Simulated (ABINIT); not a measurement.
**FeS2 (Marcasite): G0W0 on several meshes in ABINIT**

Wanted: mesh dependence and cost of G0W0 for FeS2 (Marcasite).

Calculated with ABINIT 10.8.3; PBE and many-body steps on it, plane waves.

Most raw output is cut from this account.

**1. The structure**

The structure is orthorhombic, space group Pnnm (No. 58). The conventional cell has a = 4.445 Å, b = 5.425 Å, c = 3.386 Å, α = 90.00°, β = 90.00°, γ = 90.00°. Nearest to Fe lie 6 S at 2.24 to 2.25 Å. Nearest to S lie 1 S at 2.21 Å and 3 Fe at 2.24 to 2.25 Å. Farther neighbours and most contacts between anions are not listed.

The cell and positions come from the Crystallography Open Database and are kept as given unless a step says otherwise.

**2. Empty states on the mesh, 4×2×4 mesh, 297 bands**

This step: ABINIT 10.8.3; DFT, PBE, plane waves, norm-conserving pseudopotentials.

The sums over transitions need many empty states on a uniform mesh; this step solves for them.

run.abi reads:

```
acell 3*1.0 Angstrom
rprim 
  4.444600000000 0.000000000000 0.000000000000
  0.000000000000 5.424600000000 0.000000000000
  0.000000000000 0.000000000000 3.386400000000
ntypat 2
znucl 26 16
natom 6
typat 1 1 2 2 2 2
xred 
  0.000000000000 0.000000000000 0.000000000000
  0.500000000000 0.500000000000 0.500000000000
  0.200400000000 0.378700000000 0.000000000000
  0.799600000000 0.621300000000 0.000000000000
  0.700400000000 0.121300000000 0.500000000000
  0.299600000000 0.878700000000 0.500000000000
pp_dirpath "pseudos"
pseudos "Fe.upf, S.upf"
ecut 41
ngkpt 4 2 4
nshiftk 1
shiftk 0 0 0
kptopt 1
chksymbreak 0
iscf -2
irdden 1
istwfk *1
nband 297
nbdbuf 26
tolwfr 1e-09
nstep 60
prtvol 0
indata_prefix "in"
outdata_prefix "out"
tmpdata_prefix "tmp"
```

Command:

```bash
$ OMP_NUM_THREADS=1 mpirun -n 16 abinit run.abi > log
```

The job ended after 6.6 min (16 MPI ranks of Arm Neoverse N1, shared host; peak memory 1.9 GiB; 1.8 h of CPU time).

This step gave:

```
gap                                                           : 0.8106 eV
k of the valence top                                          : 0, 0.5, 0.25
k of the conduction bottom                                    : 0, 0.5, 0.5
least direct gap                                              : 1.134 eV
k points computed                                             : 18
lowest point of the top converged band, above the valence top : 104.0648 eV
```

On this mesh the gap is 0.811 eV.

The density comes from a self-consistent run that is not shown.

**3. Screening, 4×2×4 mesh, 127 bands, screening to 141.5 eV**

The RPA dielectric matrix is built and inverted for each q.

This step: RPA screening on PBE, plane waves, norm-conserving pseudopotentials.

Edit run.abi of step 2 so:

```diff
@@ -24,10 +24,11 @@
 chksymbreak 0
-iscf -2
-irdden 1
 istwfk *1
-nband 297
-nbdbuf 26
-tolwfr 1e-09
-nstep 60
-prtvol 0
+occopt 1
+irdwfk 1
+optdriver 3
+nband 127
+ecuteps 5.2
+inclvkb 2
+awtr 1
+symchi 1
 indata_prefix "in"
```

Run time: 5.3 min. Hardware: 16 MPI ranks; peak memory 11 GiB; 85 min of CPU time.

This step gave:

* ε∞ with local fields, on this mesh, along the program's q direction: 19.75
* the same without local fields: 20.50
* plasma frequency: 30.75 eV
* plane waves in the screening matrix: 321

Local fields lower ε∞ by 4 %. On a Γ-centred mesh this coarse the value itself is usually too large, while a short band sum pulls it down.

**4. 4×2×4**

The self-energy is evaluated for the states that the input lists, and the levels follow from it, in one-shot runs by the linearised quasiparticle equation.

This step: G0W0 on PBE, plane waves, norm-conserving pseudopotentials.

Edit run.abi of step 3 so:

```diff
@@ -27,8 +27,19 @@
 irdwfk 1
-optdriver 3
+optdriver 4
 nband 127
+gwcalctyp 0
+ecutsigx 41
+symsigma 1
+nkptgw 3
+kptgw 
+  0.0000000000 0.5000000000 0.2500000000
+  0.0000000000 0.5000000000 0.5000000000
+  0.0000000000 0.0000000000 0.0000000000
+bdgw 
+  27 30
+  27 30
+  27 30
 ecuteps 5.2
-inclvkb 2
-awtr 1
-symchi 1
+irdscr 1
+ppmodel 1
 indata_prefix "in"
```

Run time: 26 s. Hardware: 16 MPI ranks; peak memory 5.6 GiB; 6.8 min of CPU time.

This step gave:

```
G0W0 gap on the points computed              : 0.532 eV
starting gap on the mesh                     : 0.8106 eV
k of the valence top                         : 0, 0.5, 0.25
k of the conduction bottom                   : 0, 0, 0
Z at the valence top                         : 0.72
Z at the conduction bottom                   : 0.787
least direct G0W0 gap on the computed points : 0.9630 eV
```

The gap on the mesh goes from 0.81 eV to 0.53 eV, a correction of −0.28 eV.

**5. Empty states on the mesh, 2×2×2 mesh, 139 bands**

This step: DFT, PBE, plane waves, norm-conserving pseudopotentials.

Edit run.abi of step 4 so:

```diff
@@ -19,3 +19,3 @@
 ecut 41
-ngkpt 4 2 4
+ngkpt 2 2 2
 nshiftk 1
@@ -24,22 +24,10 @@
 chksymbreak 0
+iscf -2
+irdden 1
 istwfk *1
-occopt 1
-irdwfk 1
-optdriver 4
-nband 127
-gwcalctyp 0
-ecutsigx 41
-symsigma 1
-nkptgw 3
-kptgw 
-  0.0000000000 0.5000000000 0.2500000000
-  0.0000000000 0.5000000000 0.5000000000
-  0.0000000000 0.0000000000 0.0000000000
-bdgw 
-  27 30
-  27 30
-  27 30
-ecuteps 5.2
-irdscr 1
-ppmodel 1
+nband 139
+nbdbuf 12
+tolwfr 1e-09
+nstep 60
+prtvol 0
 indata_prefix "in"
```

Elapsed: 58 s, on 16 MPI ranks; peak memory 1.2 GiB; 15 min of CPU time.

This step gave:

```
gap                                                           : 0.9034 eV
k of the valence top                                          : 0.5, 0, 0
k of the conduction bottom                                    : 0, 0.5, 0.5
least direct gap                                              : 1.134 eV
k points computed                                             : 8
lowest point of the top converged band, above the valence top : 53.3008 eV
```

On this mesh the gap is 0.903 eV.

**6. Screening, 2×2×2 mesh, 127 bands, screening to 141.5 eV**

This step: RPA screening on PBE, plane waves, norm-conserving pseudopotentials.

Edit run.abi of step 5 so:

```diff
@@ -24,10 +24,11 @@
 chksymbreak 0
-iscf -2
-irdden 1
 istwfk *1
-nband 139
-nbdbuf 12
-tolwfr 1e-09
-nstep 60
-prtvol 0
+occopt 1
+irdwfk 1
+optdriver 3
+nband 127
+ecuteps 5.2
+inclvkb 2
+awtr 1
+symchi 1
 indata_prefix "in"
```

Elapsed: 48 s, on 16 MPI ranks; peak memory 5.6 GiB.

Numbers from this step:

```yaml
eps_infinity_with_local_fields_on_this_mesh_along_the_program_s_q_direction: 18.19
the_same_without_local_fields: 18.94
plasma_frequency: 30.75 eV
plane_waves_in_the_screening_matrix: 321
```

**7. 2×2×2**

This step: G0W0 on PBE, plane waves, norm-conserving pseudopotentials.

Edit run.abi of step 6 so:

```diff
@@ -27,8 +27,19 @@
 irdwfk 1
-optdriver 3
+optdriver 4
 nband 127
+gwcalctyp 0
+ecutsigx 41
+symsigma 1
+nkptgw 3
+kptgw 
+  0.5000000000 0.0000000000 0.0000000000
+  0.0000000000 0.5000000000 0.5000000000
+  0.0000000000 0.0000000000 0.0000000000
+bdgw 
+  27 30
+  27 30
+  27 30
 ecuteps 5.2
-inclvkb 2
-awtr 1
-symchi 1
+irdscr 1
+ppmodel 1
 indata_prefix "in"
```

Run time: 12 s. Hardware: 16 MPI ranks; peak memory 3.2 GiB; 3.1 min of CPU time.

Numbers from this step:

```
G0W0 gap on the points computed              : 0.7590 eV
starting gap on the mesh                     : 0.9034 eV
k of the valence top                         : 0, 0.5, 0.5
k of the conduction bottom                   : 0, 0, 0
Z at the valence top                         : 0.713
Z at the conduction bottom                   : 0.791
least direct G0W0 gap on the computed points : 0.9920 eV
```

Against G0W0 in ABINIT (4×2×4 mesh, 127 bands, screening to 141.5 eV, Godby-Needs plasmon pole), the gap moves by +0.227 eV.

**8. Empty states on the mesh, 4×4×4 mesh, 139 bands**

This step: DFT, PBE, plane waves, norm-conserving pseudopotentials.

Edit run.abi of step 7 so:

```diff
@@ -19,3 +19,3 @@
 ecut 41
-ngkpt 2 2 2
+ngkpt 4 4 4
 nshiftk 1
@@ -24,22 +24,10 @@
 chksymbreak 0
+iscf -2
+irdden 1
 istwfk *1
-occopt 1
-irdwfk 1
-optdriver 4
-nband 127
-gwcalctyp 0
-ecutsigx 41
-symsigma 1
-nkptgw 3
-kptgw 
-  0.5000000000 0.0000000000 0.0000000000
-  0.0000000000 0.5000000000 0.5000000000
-  0.0000000000 0.0000000000 0.0000000000
-bdgw 
-  27 30
-  27 30
-  27 30
-ecuteps 5.2
-irdscr 1
-ppmodel 1
+nband 139
+nbdbuf 12
+tolwfr 1e-09
+nstep 60
+prtvol 0
 indata_prefix "in"
```

It took 1.9 min on 16 MPI ranks; peak memory 1.6 GiB.

This step gave:

| Item | Value |
| --- | --- |
| gap | 0.8106 eV |
| k of the valence top | 0, 0.5, 0.25 |
| k of the conduction bottom | 0, 0.5, 0.5 |
| least direct gap | 1.109 eV |
| k points computed | 27 |
| lowest point of the top converged band, above the valence top | 52.7626 eV |

On this mesh the gap is 0.811 eV.

**9. Screening, 4×4×4 mesh, 127 bands, screening to 141.5 eV**

This step: RPA screening on PBE, plane waves, norm-conserving pseudopotentials.

Edit run.abi of step 8 so:

```diff
@@ -24,10 +24,11 @@
 chksymbreak 0
-iscf -2
-irdden 1
 istwfk *1
-nband 139
-nbdbuf 12
-tolwfr 1e-09
-nstep 60
-prtvol 0
+occopt 1
+irdwfk 1
+optdriver 3
+nband 127
+ecuteps 5.2
+inclvkb 2
+awtr 1
+symchi 1
 indata_prefix "in"
```

Elapsed: 11 min, on 16 MPI ranks; peak memory 16 GiB.

This step gave:

* ε∞ with local fields, on this mesh, along the program's q direction: 19.90
* the same without local fields: 20.64
* plasma frequency: 30.75 eV
* plane waves in the screening matrix: 321

**10. 4×4×4**

This step: G0W0 on PBE, plane waves, norm-conserving pseudopotentials.

Edit run.abi of step 9 so:

```diff
@@ -27,8 +27,21 @@
 irdwfk 1
-optdriver 3
+optdriver 4
 nband 127
+gwcalctyp 0
+ecutsigx 41
+symsigma 1
+nkptgw 4
+kptgw 
+  0.0000000000 0.5000000000 0.2500000000
+  0.0000000000 0.5000000000 0.5000000000
+  0.2500000000 0.2500000000 0.2500000000
+  0.0000000000 0.0000000000 0.0000000000
+bdgw 
+  27 30
+  27 30
+  27 30
+  27 30
 ecuteps 5.2
-inclvkb 2
-awtr 1
-symchi 1
+irdscr 1
+ppmodel 1
 indata_prefix "in"
```

Run time: 55 s. Hardware: 16 MPI ranks; peak memory 7.8 GiB.

This step gave:

| Quantity | Value |
| --- | --- |
| G0W0 gap on the mesh | 0.5270 eV |
| starting gap on the mesh | 0.8106 eV |
| k of the valence top | 0, 0.5, 0.25 |
| k of the conduction bottom | 0, 0, 0 |
| least direct G0W0 gap on the computed points | 0.9500 eV |

Against G0W0 in ABINIT (4×2×4 mesh, 127 bands, screening to 141.5 eV, Godby-Needs plasmon pole), the gap moves by −0.005 eV.

**11. Side by side**

Times are wall times on 16 MPI ranks of Arm Neoverse N1, shared host, good to a factor of about two. A run's time includes the screening step that it read.

| run | mesh | bands | screening cutoff (eV) | DFT gap (eV) | gap on the mesh (eV) | direct (eV) | ε∞ used | time |
| --- | --- | --- | --- | --- | --- | --- | --- | --- |
| 4×2×4 | 4×2×4 | 127 | 141.5 | 0.811 | 0.532 | 0.963 | 19.75 | 5.7 min |
| 2×2×2 | 2×2×2 | 127 | 141.5 | 0.903 | 0.759 | 0.992 | 18.19 | 60 s |
| 4×4×4 | 4×4×4 | 127 | 141.5 | 0.811 | 0.527 | 0.950 | 19.90 | 12 min |

**12. Outcome**

| Quantity | Value |
| --- | --- |
| 4×2×4 | 0.532 eV |
| 2×2×2 | 0.759 eV |
| 4×4×4 | 0.527 eV |
| known limits | not at the basis limit; no spin polarisation; d states lean on the start; coarse k mesh |

In words: 2×2×2: +0.227 eV against 4×2×4, +0.093 eV of it in the start. 4×4×4: −0.005 eV against 4×2×4. Bands and cutoff are finite, so the gap is not at the basis limit. The miss can reach some tenths of an eV and take either sign; the mesh is an error of its own. The 4×2×4 mesh is coarse for this cell, which bears on the long-range parts of exchange and screening. The runs have no spin polarisation. For a closed low-spin shell that is the natural state; where a d or f shell is open it is a constraint, and the gap is then not the crystal's own. With d states at the gap, one-shot GW leans hard on its start.

[Paths, hosts, dates, memory and timing lines, banners, echoed tables and standing remarks are left out of the program output.]

[Logs are printed without paths, hosts, clocks, repeated set-up lines and the standing remarks that a program may print on its own settings, such as how far it seeks lower states.]

[Runs of the session that timed out or met a known fault of the program may be left out.]

[Hosts, paths, dates, database ids (printed as entryN), source tags and the programs' standing remarks are cut or masked in the printed files.]

[G0W0 gaps are taken among the corrected bands and points alone; a level outside them can change the order at an edge.]

[Where the unnamed code stands beside ABINIT at settings called matched, ABINIT's density can come from a denser mesh and the files from another edition; pairs whose starting gaps differed by over 0.03 eV were left out, so agreement reads better than it is.]
